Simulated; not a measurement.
# V_Mg in MgF2 (P4_2/mnm), charge +1

Wanted: the geometry of V_Mg at charge +1 in MgF2 (P4_2/mnm), and the states that it brings. We take a cell of 72 host atoms with 1 Mg taken out.

Calculated with an electronic-structure code; plane-wave PAW DFT, PBEsol; relaxation and single points of a defect supercell at fixed charge in a uniform background.

## (1) Set-up

The cell holds 71 atoms: 23 Mg and 48 F. Its edges and angles: a = 9.279 Å, b = 9.279 Å, c = 9.191 Å, α = 90.0°, β = 90.0°, γ = 90.0°. It derives from MgF2 (space group P4_2/mnm). Nearest the centre at fractional (0.500, 0.500, 0.667): F15 at 1.99 Å, F70 at 1.99 Å, F48 at 2.00 Å, F28 at 2.00 Å, F54 at 2.00 Å, F34 at 2.00 Å, Mg62 at 3.06 Å, Mg56 at 3.06 Å. The cell carries charge +1.

The host's dielectric constants go in as inputs: (2.03, 2.03, 2.06) for the electrons alone, (5.73, 5.73, 4.84) with the ions, from a response run on this crystal (DFPT, PBEsol) at that run's own cell.

The cell's shortest repeat is 9.2 Å.

The run is spin-polarised, with the moment locked to 3 μB.

## (2) Relaxation, PBEsol

Each atom starts 0.05 Å or so off its site in a random direction: a symmetric start keeps its symmetry, and would miss off-centre moves and Jahn–Teller distortions. Forces are taken at one point at (¼, ¼, ¼). The cell holds 1 electron fewer than the neutral one, with a uniform background that keeps it neutral on the whole. The moment is locked at 3 μB to get this spin state; other moments, where tried, are runs of their own.

Contents of qp1_M3.relax/input.yaml:

```yaml
crystal:
  lattice:
    - [9.27873723, 0.0, 0.0]
    - [0.0, 9.27873723, 0.0]
    - [0.0, 0.0, 9.19092355]
  atoms:
    - { symbol: Mg, position: [0.25, 0.25, 0.16666667] }
    - { symbol: Mg, position: [0.0, 0.0, 0.0] }
    - { symbol: F, position: [0.34826869, 0.34826869, 0.0] }
    - { symbol: F, position: [0.40173131, 0.09826869, 0.16666667] }
    - { symbol: F, position: [0.15173131, 0.15173131, 0.0] }
    - { symbol: F, position: [0.09826869, 0.40173131, 0.16666667] }
    - { symbol: Mg, position: [0.25, 0.25, 0.5] }
    - { symbol: Mg, position: [0.0, 0.0, 0.33333333] }
    - { symbol: F, position: [0.34826869, 0.34826869, 0.33333333] }
    - { symbol: F, position: [0.40173131, 0.09826869, 0.5] }
    - { symbol: F, position: [0.15173131, 0.15173131, 0.33333333] }
    - { symbol: F, position: [0.09826869, 0.40173131, 0.5] }
    - { symbol: Mg, position: [0.25, 0.25, 0.83333333] }
    - { symbol: Mg, position: [0.0, 0.0, 0.66666667] }
    - { symbol: F, position: [0.34826869, 0.34826869, 0.66666667] }
    - { symbol: F, position: [0.40173131, 0.09826869, 0.83333333] }
    - { symbol: F, position: [0.15173131, 0.15173131, 0.66666667] }
    - { symbol: F, position: [0.09826869, 0.40173131, 0.83333333] }
    - { symbol: Mg, position: [0.25, 0.75, 0.16666667] }
    - { symbol: Mg, position: [0.0, 0.5, 0.0] }
    - { symbol: F, position: [0.34826869, 0.84826869, 0.0] }
    - { symbol: F, position: [0.40173131, 0.59826869, 0.16666667] }
    - { symbol: F, position: [0.15173131, 0.65173131, 0.0] }
    - { symbol: F, position: [0.09826869, 0.90173131, 0.16666667] }
    - { symbol: Mg, position: [0.25, 0.75, 0.5] }
    - { symbol: Mg, position: [0.0, 0.5, 0.33333333] }
    - { symbol: F, position: [0.34826869, 0.84826869, 0.33333333] }
    - { symbol: F, position: [0.40173131, 0.59826869, 0.5] }
    - { symbol: F, position: [0.15173131, 0.65173131, 0.33333333] }
    - { symbol: F, position: [0.09826869, 0.90173131, 0.5] }
    - { symbol: Mg, position: [0.25, 0.75, 0.83333333] }
    - { symbol: Mg, position: [0.0, 0.5, 0.66666667] }
    - { symbol: F, position: [0.34826869, 0.84826869, 0.66666667] }
    - { symbol: F, position: [0.40173131, 0.59826869, 0.83333333] }
    - { symbol: F, position: [0.15173131, 0.65173131, 0.66666667] }
    - { symbol: F, position: [0.09826869, 0.90173131, 0.83333333] }
    - { symbol: Mg, position: [0.75, 0.25, 0.16666667] }
    - { symbol: Mg, position: [0.5, 0.0, 0.0] }
    - { symbol: F, position: [0.84826869, 0.34826869, 0.0] }
    - { symbol: F, position: [0.90173131, 0.09826869, 0.16666667] }
    - { symbol: F, position: [0.65173131, 0.15173131, 0.0] }
    - { symbol: F, position: [0.59826869, 0.40173131, 0.16666667] }
    - { symbol: Mg, position: [0.75, 0.25, 0.5] }
    - { symbol: Mg, position: [0.5, 0.0, 0.33333333] }
    - { symbol: F, position: [0.84826869, 0.34826869, 0.33333333] }
    - { symbol: F, position: [0.90173131, 0.09826869, 0.5] }
    - { symbol: F, position: [0.65173131, 0.15173131, 0.33333333] }
    - { symbol: F, position: [0.59826869, 0.40173131, 0.5] }
    - { symbol: Mg, position: [0.75, 0.25, 0.83333333] }
    - { symbol: Mg, position: [0.5, 0.0, 0.66666667] }
    - { symbol: F, position: [0.84826869, 0.34826869, 0.66666667] }
    - { symbol: F, position: [0.90173131, 0.09826869, 0.83333333] }
    - { symbol: F, position: [0.65173131, 0.15173131, 0.66666667] }
    - { symbol: F, position: [0.59826869, 0.40173131, 0.83333333] }
    - { symbol: Mg, position: [0.75, 0.75, 0.16666667] }
    - { symbol: Mg, position: [0.5, 0.5, 0.0] }
    - { symbol: F, position: [0.84826869, 0.84826869, 0.0] }
    - { symbol: F, position: [0.90173131, 0.59826869, 0.16666667] }
    - { symbol: F, position: [0.65173131, 0.65173131, 0.0] }
    - { symbol: F, position: [0.59826869, 0.90173131, 0.16666667] }
    - { symbol: Mg, position: [0.75, 0.75, 0.5] }
    - { symbol: Mg, position: [0.5, 0.5, 0.33333333] }
    - { symbol: F, position: [0.84826869, 0.84826869, 0.33333333] }
    - { symbol: F, position: [0.90173131, 0.59826869, 0.5] }
    - { symbol: F, position: [0.65173131, 0.65173131, 0.33333333] }
    - { symbol: F, position: [0.59826869, 0.90173131, 0.5] }
    - { symbol: Mg, position: [0.75, 0.75, 0.83333333] }
    - { symbol: F, position: [0.84826869, 0.84826869, 0.66666667] }
    - { symbol: F, position: [0.90173131, 0.59826869, 0.83333333] }
    - { symbol: F, position: [0.65173131, 0.65173131, 0.66666667] }
    - { symbol: F, position: [0.59826869, 0.90173131, 0.83333333] }
  host:
    repeats: [2, 2, 3]
    atoms:
      - { symbol: Mg, position: [0.5, 0.5, 0.5] }
      - { symbol: Mg, position: [0.0, 0.0, 0.0] }
      - { symbol: F, position: [0.69653738, 0.69653738, 0.0] }
      - { symbol: F, position: [0.80346262, 0.19653738, 0.5] }
      - { symbol: F, position: [0.30346262, 0.30346262, 0.0] }
      - { symbol: F, position: [0.19653738, 0.80346262, 0.5] }
total_charge: 1
basis:
  ecutwfc: 420
  xc_grid: 2
hamiltonian:
  xc: pbesol
  pseudopotentials: { kind: paw, paw: { folder: soft_1 }, xc_functional: pbe }
kpoints:
  mp_grid: { grid: [1, 1, 1], shift: [0.25, 0.25, 0.25] }
magnetization:
  spin_polarized: true
  initial_magnetization: 3
  spin_locking: { lock_magnetization: hard }
scf:
  occupations: { method: fixed }
  max_iter: 80
output:
  forces: true
  charged_corrections:
    epsilon: [2.03, 2.03, 2.06]
    static_epsilon: [5.73, 5.73, 4.84]
    defect_position: [0.5, 0.5, 0.666667]
relax:
  f_tol: 0.02
  max_steps: 80
  random_displacement: { amplitude: 0.05, seed: 6148 }
checkpoint:
  write: "../qp1_M3.relax.run"
  compress: false
  write_wavefunctions: true
  write_every: 100000
```

The run is started by

```bash
dft run input.yaml --threads 4 --pin off --max-ram 15073MiB --backend cpu --events-out ev --progress --plain --runs-dir out
```

Numbers of over 12 decimals in the logs are rounded to 6 here.

The program printed:

```text
[... repeated set-up lines and file paths are left out, and long positions are rounded to six places ...]
Engine: dft, aarch64-unknown-linux-gnu
Pseudopotentials: kind: paw
Pseudopotential: Mg, paw, valence charge 10, recommended cutoff 420 eV (normal), soft_1/Mg.paw
Pseudopotential: F, paw, valence charge 7, recommended cutoff 420 eV (normal), soft_1/F.paw
Functional definition: PBEsol
  exchange = pbesol_x
  correlation = pbesol_c
Crystal: 71 atoms, lattice volume = 791.292 Å³
Basis set: ecut = 420 eV, 15483 PW (Γ), exchange–correlation on 128×128×128 points (8 copies of the dense FFT grid, shifted against one another)
Bands: 355, of which v1, the nominal top of the filled ones, is band 283 counted from 1 (282 counted from 0)
Symmetry: 1 space group operations
k-points: 1
Non-local potential: Mg, projectors of the file, l = 0: 3, l = 1: 2, l = 2: 1
Non-local potential: F, projectors of the file, l = 0: 2, l = 1: 2, l = 2: 1
PAW form: soft (Blöchl's): semilocal exchange-correlation on the pseudo side does not see the compensation charge
PAW frozen core: Mg, regenerated for the run's functional, and the local potential with it (the file was generated under x = pbe(κ = 0.804, μ = 0.219515), c = pbe(β = 0.066725))
PAW frozen core: F, regenerated for the run's functional, and the local potential with it (the file was generated under x = pbe(κ = 0.804, μ = 0.219515), c = pbe(β = 0.066725))
PAW one-centre angular grid: Mg, 110 points (default); XC on 64 Gauss nodes
PAW one-centre angular grid: F, 110 points (default); XC on 64 Gauss nodes
Initial density: superposition of atomic densities (chi_scale 0.1, normalization cell, long waves kept (reshape's long-wave potential 0.65 eV rms))
Starting moments: Σ|m| = 3 μB on 71 of 71 sites
Initial wavefunctions: pseudopotential atomic-orbital guess
Functional: x = pbesol(κ = 0.804, μ = 0.123457), c = pbesol(β = 0.046)
SCF iter   1: F=—  HF=-82537.949648 eV  |F-HF|=—  |Δ(HF+E_count)|=         —  Δρ=7.46e-2 (↑5.47e-2 ↓7.46e-2)  dr2=9.79e1  dr2_m=3.16e0  M=3.000 μB ∫|m|=3.206 μB  β_m=0.30  ethr=3.10e-3  ⟨swp⟩=5.0  Hψ=2106  notcnv=0  defer=136
preconditioner: auto → Resta (q_TF=auto, 2.579 Å⁻¹)  ε∞=3.0  [insulator: Δε(μ)=0.052 eV  Ē_g=18.022 eV  n_scr=250 (ndim 8)  ℏωp=25.8 eV  f_vac=0.010  ε∞_Penn≈3.0]
spin=Collinear: Resta preconditioning applied to the charge; magnetization (m = ρ↑ − ρ↓) channel mixes plain (no charge-response kernel on spin).
SCF iter   2: F=—  HF=-82519.355872 eV  |F-HF|=—  |Δ(HF+E_count)|=    1.86e1  Δρ=6.77e-2 (↑3.36e-2 ↓6.77e-2)  dr2=6.73e1  dr2_m=5.61e0  M=3.000 μB ∫|m|=3.238 μB  β_m=0.40  ethr=3.10e-3  ⟨swp⟩=2.0  Hψ=1284  notcnv=0  defer=138
SCF iter   3: F=—  HF=-82516.298826 eV  |F-HF|=—  |Δ(HF+E_count)|=    3.06e0  Δρ=6.06e-2 (↑2.43e-2 ↓6.06e-2)  dr2=4.96e1  dr2_m=4.43e0  M=3.000 μB ∫|m|=3.263 μB  β_m=0.38  ethr=3.10e-3  ⟨swp⟩=3.0  Hψ=1428  notcnv=0  defer=138
SCF iter   4: F=—  HF=-82513.270098 eV  |F-HF|=—  |Δ(HF+E_count)|=    3.03e0  Δρ=6.74e-2 (↑1.46e-2 ↓6.74e-2)  dr2=4.79e1  dr2_m=6.59e0  M=3.000 μB ∫|m|=3.309 μB  β_m=0.33  ethr=3.10e-3  ⟨swp⟩=2.0  Hψ=1146  notcnv=0  defer=138
SCF iter   5: F=—  HF=-82509.896096 eV  |F-HF|=—  |Δ(HF+E_count)|=    3.37e0  Δρ=4.78e-2 (↑1.02e-2 ↓4.78e-2)  dr2=2.67e1  dr2_m=3.40e0  M=3.000 μB ∫|m|=3.263 μB  β_m=0.32  ethr=3.10e-3  ⟨swp⟩=2.0  Hψ=1141  notcnv=0  defer=138
SCF iter   6: F=—  HF=-82508.516722 eV  |F-HF|=—  |Δ(HF+E_count)|=    1.38e0  Δρ=4.33e-2 (↑7.02e-3 ↓4.33e-2)  dr2=2.09e1  dr2_m=3.05e0  M=3.000 μB ∫|m|=3.259 μB  β_m=0.30  ethr=3.10e-3  ⟨swp⟩=2.0  Hψ=1098  notcnv=0  defer=138
SCF iter   7: F=—  HF=-82507.554109 eV  |F-HF|=—  |Δ(HF+E_count)|=   9.63e-1  Δρ=4.57e-2 (↑6.53e-3 ↓4.57e-2)  dr2=2.34e1  dr2_m=3.51e0  M=3.000 μB ∫|m|=3.254 μB  β_m=0.42  ethr=3.10e-3  ⟨swp⟩=2.0  Hψ=924  notcnv=0  defer=138
SCF iter   8: F=—  HF=-82507.490963 eV  |F-HF|=—  |Δ(HF+E_count)|=   6.31e-2  Δρ=4.08e-2 (↑7.30e-3 ↓4.08e-2)  dr2=1.77e1  dr2_m=2.35e0  M=3.000 μB ∫|m|=3.270 μB  β_m=0.31  ethr=3.10e-3  ⟨swp⟩=2.0  Hψ=957  notcnv=0  defer=138
SCF iter   9: F=—  HF=-82506.824056 eV  |F-HF|=—  |Δ(HF+E_count)|=   6.67e-1  Δρ=3.25e-2 (↑3.61e-3 ↓3.25e-2)  dr2=1.15e1  dr2_m=1.93e0  M=3.000 μB ∫|m|=3.225 μB  β_m=0.25  ethr=3.10e-3  ⟨swp⟩=2.0  Hψ=579  notcnv=0  defer=139
SCF iter  10: F=—  HF=-82506.775120 eV  |F-HF|=—  |Δ(HF+E_count)|=   4.89e-2  Δρ=2.42e-2 (↑2.98e-3 ↓2.42e-2)  dr2=6.04e0  dr2_m=1.04e0  M=3.000 μB ∫|m|=3.212 μB  β_m=0.23  ethr=2.03e-3  ⟨swp⟩=1.5  Hψ=669  notcnv=0  defer=139
SCF iter  11: F=—  HF=-82506.497602 eV  |F-HF|=—  |Δ(HF+E_count)|=   2.78e-1  Δρ=1.73e-2 (↑2.96e-3 ↓1.73e-2)  dr2=3.05e0  dr2_m=4.91e-1  M=3.000 μB ∫|m|=3.184 μB  β_m=0.37  ethr=1.07e-3  ⟨swp⟩=2.0  Hψ=672  notcnv=0  defer=139
SCF iter  12: F=—  HF=-82506.696293 eV  |F-HF|=—  |Δ(HF+E_count)|=   1.99e-1  Δρ=3.62e-2 (↑1.81e-3 ↓3.62e-2)  dr2=1.41e1  dr2_m=2.24e0  M=3.000 μB ∫|m|=3.252 μB  β_m=0.26  ethr=5.40e-4  ⟨swp⟩=2.0  Hψ=577  notcnv=0  defer=141  recentre
SCF iter  13: F=—  HF=-82506.365813 eV  |F-HF|=—  |Δ(HF+E_count)|=   3.30e-1  Δρ=1.18e-2 (↑1.52e-3 ↓1.18e-2)  dr2=1.17e0  dr2_m=2.43e-1  M=3.000 μB ∫|m|=3.168 μB  β_m=0.25  ethr=5.40e-4  ⟨swp⟩=2.0  Hψ=670  notcnv=0  defer=140
[...]
relax step   2: F+E_penalty+E_count = -82506.79690579 eV  Δ(F+E_penalty+E_count) = -4.481e-1 eV  max|allowed force component| = 6.358e-1 eV/Å  Δτ_max = 0.0779 Å  (24 SCF iters, dr2 threshold 3.89e-5 eV, accepted)
relax step   3: F+E_penalty+E_count = -82507.25483142 eV  Δ(F+E_penalty+E_count) = -4.579e-1 eV  max|allowed force component| = 7.917e-2 eV/Å  Δτ_max = 0.1694 Å  (30 SCF iters, dr2 threshold 2.53e-5 eV, accepted)
relax step   4: F+E_penalty+E_count = -82507.21138076 eV  Δ(F+E_penalty+E_count) = +4.345e-2 eV  max|allowed force component| = 1.546e-1 eV/Å  Δτ_max = 0.2000 Å  (32 SCF iters, rejected (line search))
relax step   5: F+E_penalty+E_count = -82507.26241399 eV  Δ(F+E_penalty+E_count) = -7.583e-3 eV  max|allowed force component| = 3.972e-2 eV/Å  Δτ_max = 0.0466 Å  (33 SCF iters, accepted)
relax step   6: F+E_penalty+E_count = -82507.26409763 eV  Δ(F+E_penalty+E_count) = -1.684e-3 eV  max|allowed force component| = 2.022e-2 eV/Å  Δτ_max = 0.0345 Å  (24 SCF iters, accepted)
[...]
relax step   7: F+E_penalty+E_count = -82507.26464149 eV  Δ(F+E_penalty+E_count) = -5.439e-4 eV  max|allowed force component| = 1.079e-2 eV/Å  Δτ_max = 0.0282 Å  (22 SCF iters, accepted)
NSCF: frozen V_eff on 1 k-points
the band table was solved once a step of the walk had ended and its energy, with any forces and stress, was formed, with the checks that follow a solve (2993 applications of the Hamiltonian). They found nothing against the state; [...]
SCF converged after 22 iterations
Stability checked in part: among states of this total moment the steps that led to this state did not find it unstable. No probe was made; neither looks for a lower state of another moment (fixed_total_moment; see scf.lower_state_search)
Magnetization: 3.0000 μB (284.0000 up, 281.0000 down)
Absolute magnetization: 3.1798 μB (∫|ρ↑−ρ↓|, with the PAW one-centre terms)
Spin contamination: 0.0032 ħ² per cell (⟨S²⟩ above its minimum at these occupations)
Per-site moments (μB) at R_I (Å): [(-0.000187954, 0.821929), (-0.000125287, 0.820430), (0.037225, 0.822212), [... 68 left out ...]
Free energy (F): -82507.264641 eV
Harris-Foulkes:  -82507.264641 eV  (|F-HF|=9.14e-9)
Internal energy: -82507.264641 eV  (E = F + TS)
E sigma→0 (E₀):  -82507.264641 eV
Fermi energy:    1.675373 (↑ 1.666063, ↓ 1.675373) eV
--- Per-component energies (eV) ---
  E_band       = -9725.105785
  E_kinetic    = 11145.295979
  E_local      = -65941.895286  (includes V_loc(G=0)·N_el)
  E_nonlocal   = 8692.401556
  E_hartree    = 23172.424590
  E_xc         = -4263.834157
  E_vxc        = -5506.497043  (∫ρ·V_xc dr)
  E_paw        = -16177.155141  (= ΣΔE_a)
  E_vpaw       = -4459.290778  (= ΣTr[D̂ρ^β])
  E_aug_tail   = 0.029860  (compensation charges beyond the density's cutoff)
  E_ewald      = -39137.923124
  E_core_change = 3.391081  (= ΣΔE_core)
  E_smearing   = -0.000000  (= −TS)
  E_closure    = 0.000000  (closes the sum)
  E_deformation_potential = 12.525420  (in the stress; not in F)
  Σ components = -82507.264641   (vs F -82507.264641, Δ=0.00e0)
--- Forces (eV/Å), atoms counted from 1 ---
  atom   1  Mg    -0.00605526    -0.00045023    -0.00046201
  atom   2  Mg     0.00152727     0.00204600     0.00114484
  [... 12 atoms left out ...]
  atom  15  F     -0.00242594     0.00044151     0.00617074
  [... 12 atoms left out ...]
  atom  28  F      0.00475970     0.00404871    -0.00026900
  [... 4 atoms left out ...]
  atom  33  F      0.00182055     0.00062093     0.00184133
  atom  34  F     -0.00482729    -0.00009613     0.00332449
  atom  35  F      0.00001187     0.00025247    -0.00040869
  [... 12 atoms left out ...]
  atom  48  F      0.01067724    -0.00264800    -0.00770916
  [... 5 atoms left out ...]
  atom  54  F     -0.01079198     0.00212865    -0.00444474
  [... 1 atom left out ...]
  atom  56  Mg     0.00182369     0.00175166    -0.00073858
  [... 5 atoms left out ...]
  atom  62  Mg     0.00020132    -0.00351317     0.00468940
  [... 7 atoms left out ...]
  atom  70  F     -0.00041707     0.00055512    -0.00703929
  [... 1 atom left out ...]
  max |Σ_I F_I| component: 5.24e-5 eV/Å
--- Charged-cell corrections in eV (Makov–Payne, q = +1.000 e, ε = [5.730, 5.730, 4.840]) ---
  F (periodic)     = -82507.264641  (uncorrected; the corrections below are reported, never added to it)
  E_corr1          = +0.406973  (monopole, q²α_M/2ε̄L, of the cell on which ε is isotropic)
  F Makov-Payne    = -82506.857669  (F + E_corr1; no measured alignment; for a localised charge, not one spread in a band: unchecked)
  no potential alignment in this run, which stands beside a crystal: run the host's input off dft write-host-input, and read the two finished runs by dft place-levels (neither reads a slab, a wire or a sheet, whose cell leaves a vacuum)
--- Band table (eV) ---
  k-point 0 ↑: bands = ["-68.6058", "-68.6049", "-68.5878", "-68.5688", [... 347 left out ...] "17.5873", "17.6239", "17.6855", "17.7057"]
  k-point 0 ↓: bands = ["-68.6062", "-68.6053", "-68.5883", "-68.5690", [... 347 left out ...] "17.6054", "17.6502", "17.7034", "17.7213"]
--- Relaxed structure (7 steps of the walk, 6 accepted, 0 SCFs on fresh bases) ---
  F+E_penalty+E_count = -82507.26464149 eV   max|allowed force component| = 1.079e-2 eV/Å
  atoms:
    - { symbol: Mg, position: [0.248474, 0.249215, 0.166987] }
    - { symbol: Mg, position: [-0.000191, -0.000718, 7.669370153672858e-5] }
    [... 12 atoms left out ...]
    - { symbol: F, position: [0.347691, 0.346101, 0.667184] }
    [... 12 atoms left out ...]
    - { symbol: F, position: [0.391784, 0.600842, 0.485361] }
    [... 4 atoms left out ...]
    - { symbol: F, position: [0.345350, 0.851196, 0.666815] }
    - { symbol: F, position: [0.398140, 0.606737, 0.847139] }
    - { symbol: F, position: [0.147674, 0.653577, 0.665866] }
    [... 12 atoms left out ...]
    - { symbol: F, position: [0.612463, 0.399882, 0.479833] }
    [... 5 atoms left out ...]
    - { symbol: F, position: [0.599790, 0.386313, 0.853720] }
    [... 1 atom left out ...]
    - { symbol: Mg, position: [0.498617, 0.500105, -0.001149] }
    [... 5 atoms left out ...]
    - { symbol: Mg, position: [0.498938, 0.500553, 0.333964] }
    [... 7 atoms left out ...]
    - { symbol: F, position: [0.652929, 0.651701, 0.665521] }
    [... 1 atom left out ...]
```

It took 8.6 min on 4 threads of Arm Neoverse V1, shared host; peak memory 3.1 GiB.

The steps of the relaxation:

| step | energy less that of the first step (eV) | largest force component (eV/Å) |
| --- | --- | --- |
| 1 | 0.0000 | 0.7892 |
| 2 | -0.4481 | 0.6358 |
| 3 | -0.9060 | 0.0792 |
| 4 | -0.8626 | 0.1546 |
| 5 | -0.9136 | 0.0397 |
| 6 | -0.9153 | 0.0202 |
| 7 | -0.9158 | 0.0108 |

Relaxation step 4 was tried and not accepted.

The atoms that moved most (Å, from the sites as typed, ahead of the random displacement, the mean shift of all atoms taken out):

| atom | dx | dy | dz | length |
| --- | --- | --- | --- | --- |
| F54 | 0.020 | -0.141 | 0.190 | 0.237 |
| F48 | 0.138 | -0.015 | -0.183 | 0.229 |
| F28 | -0.086 | 0.026 | -0.132 | 0.160 |
| F34 | -0.027 | 0.081 | 0.129 | 0.155 |
| Mg49 | 0.044 | -0.031 | -0.019 | 0.057 |
| Mg43 | 0.027 | -0.043 | 0.020 | 0.055 |
| Mg25 | -0.012 | 0.035 | 0.016 | 0.041 |
| Mg31 | -0.035 | 0.010 | -0.017 | 0.040 |

The largest force component ends at 0.0108 eV/Å, within the tolerance of 0.02 eV/Å. The energy fell by 0.92 eV, counted from the randomly displaced start.

The atoms nearest to the centre after the run:

| atom | distance (Å) |
| --- | --- |
| F70 | 1.999 |
| F15 | 2.009 |
| F34 | 2.151 |
| F28 | 2.159 |
| F48 | 2.214 |
| F54 | 2.219 |
| Mg56 | 3.053 |
| Mg62 | 3.058 |

[end of part 1 of 2]

[Logs are printed without paths, hosts, clocks, repeated set-up lines and the standing remarks that a program may print on its own settings, such as how far it seeks lower states.]

[Hosts, paths, dates, database ids (printed as entryN), source tags and the programs' standing remarks are cut or masked in the printed files.]

[A defect's name tells the site on which it was built; relaxed atoms can leave that site.]

[For some hosts the program warned that the k-mesh of the response run may be too coarse for force constants and the static dielectric constant; such warnings are not shown here.]
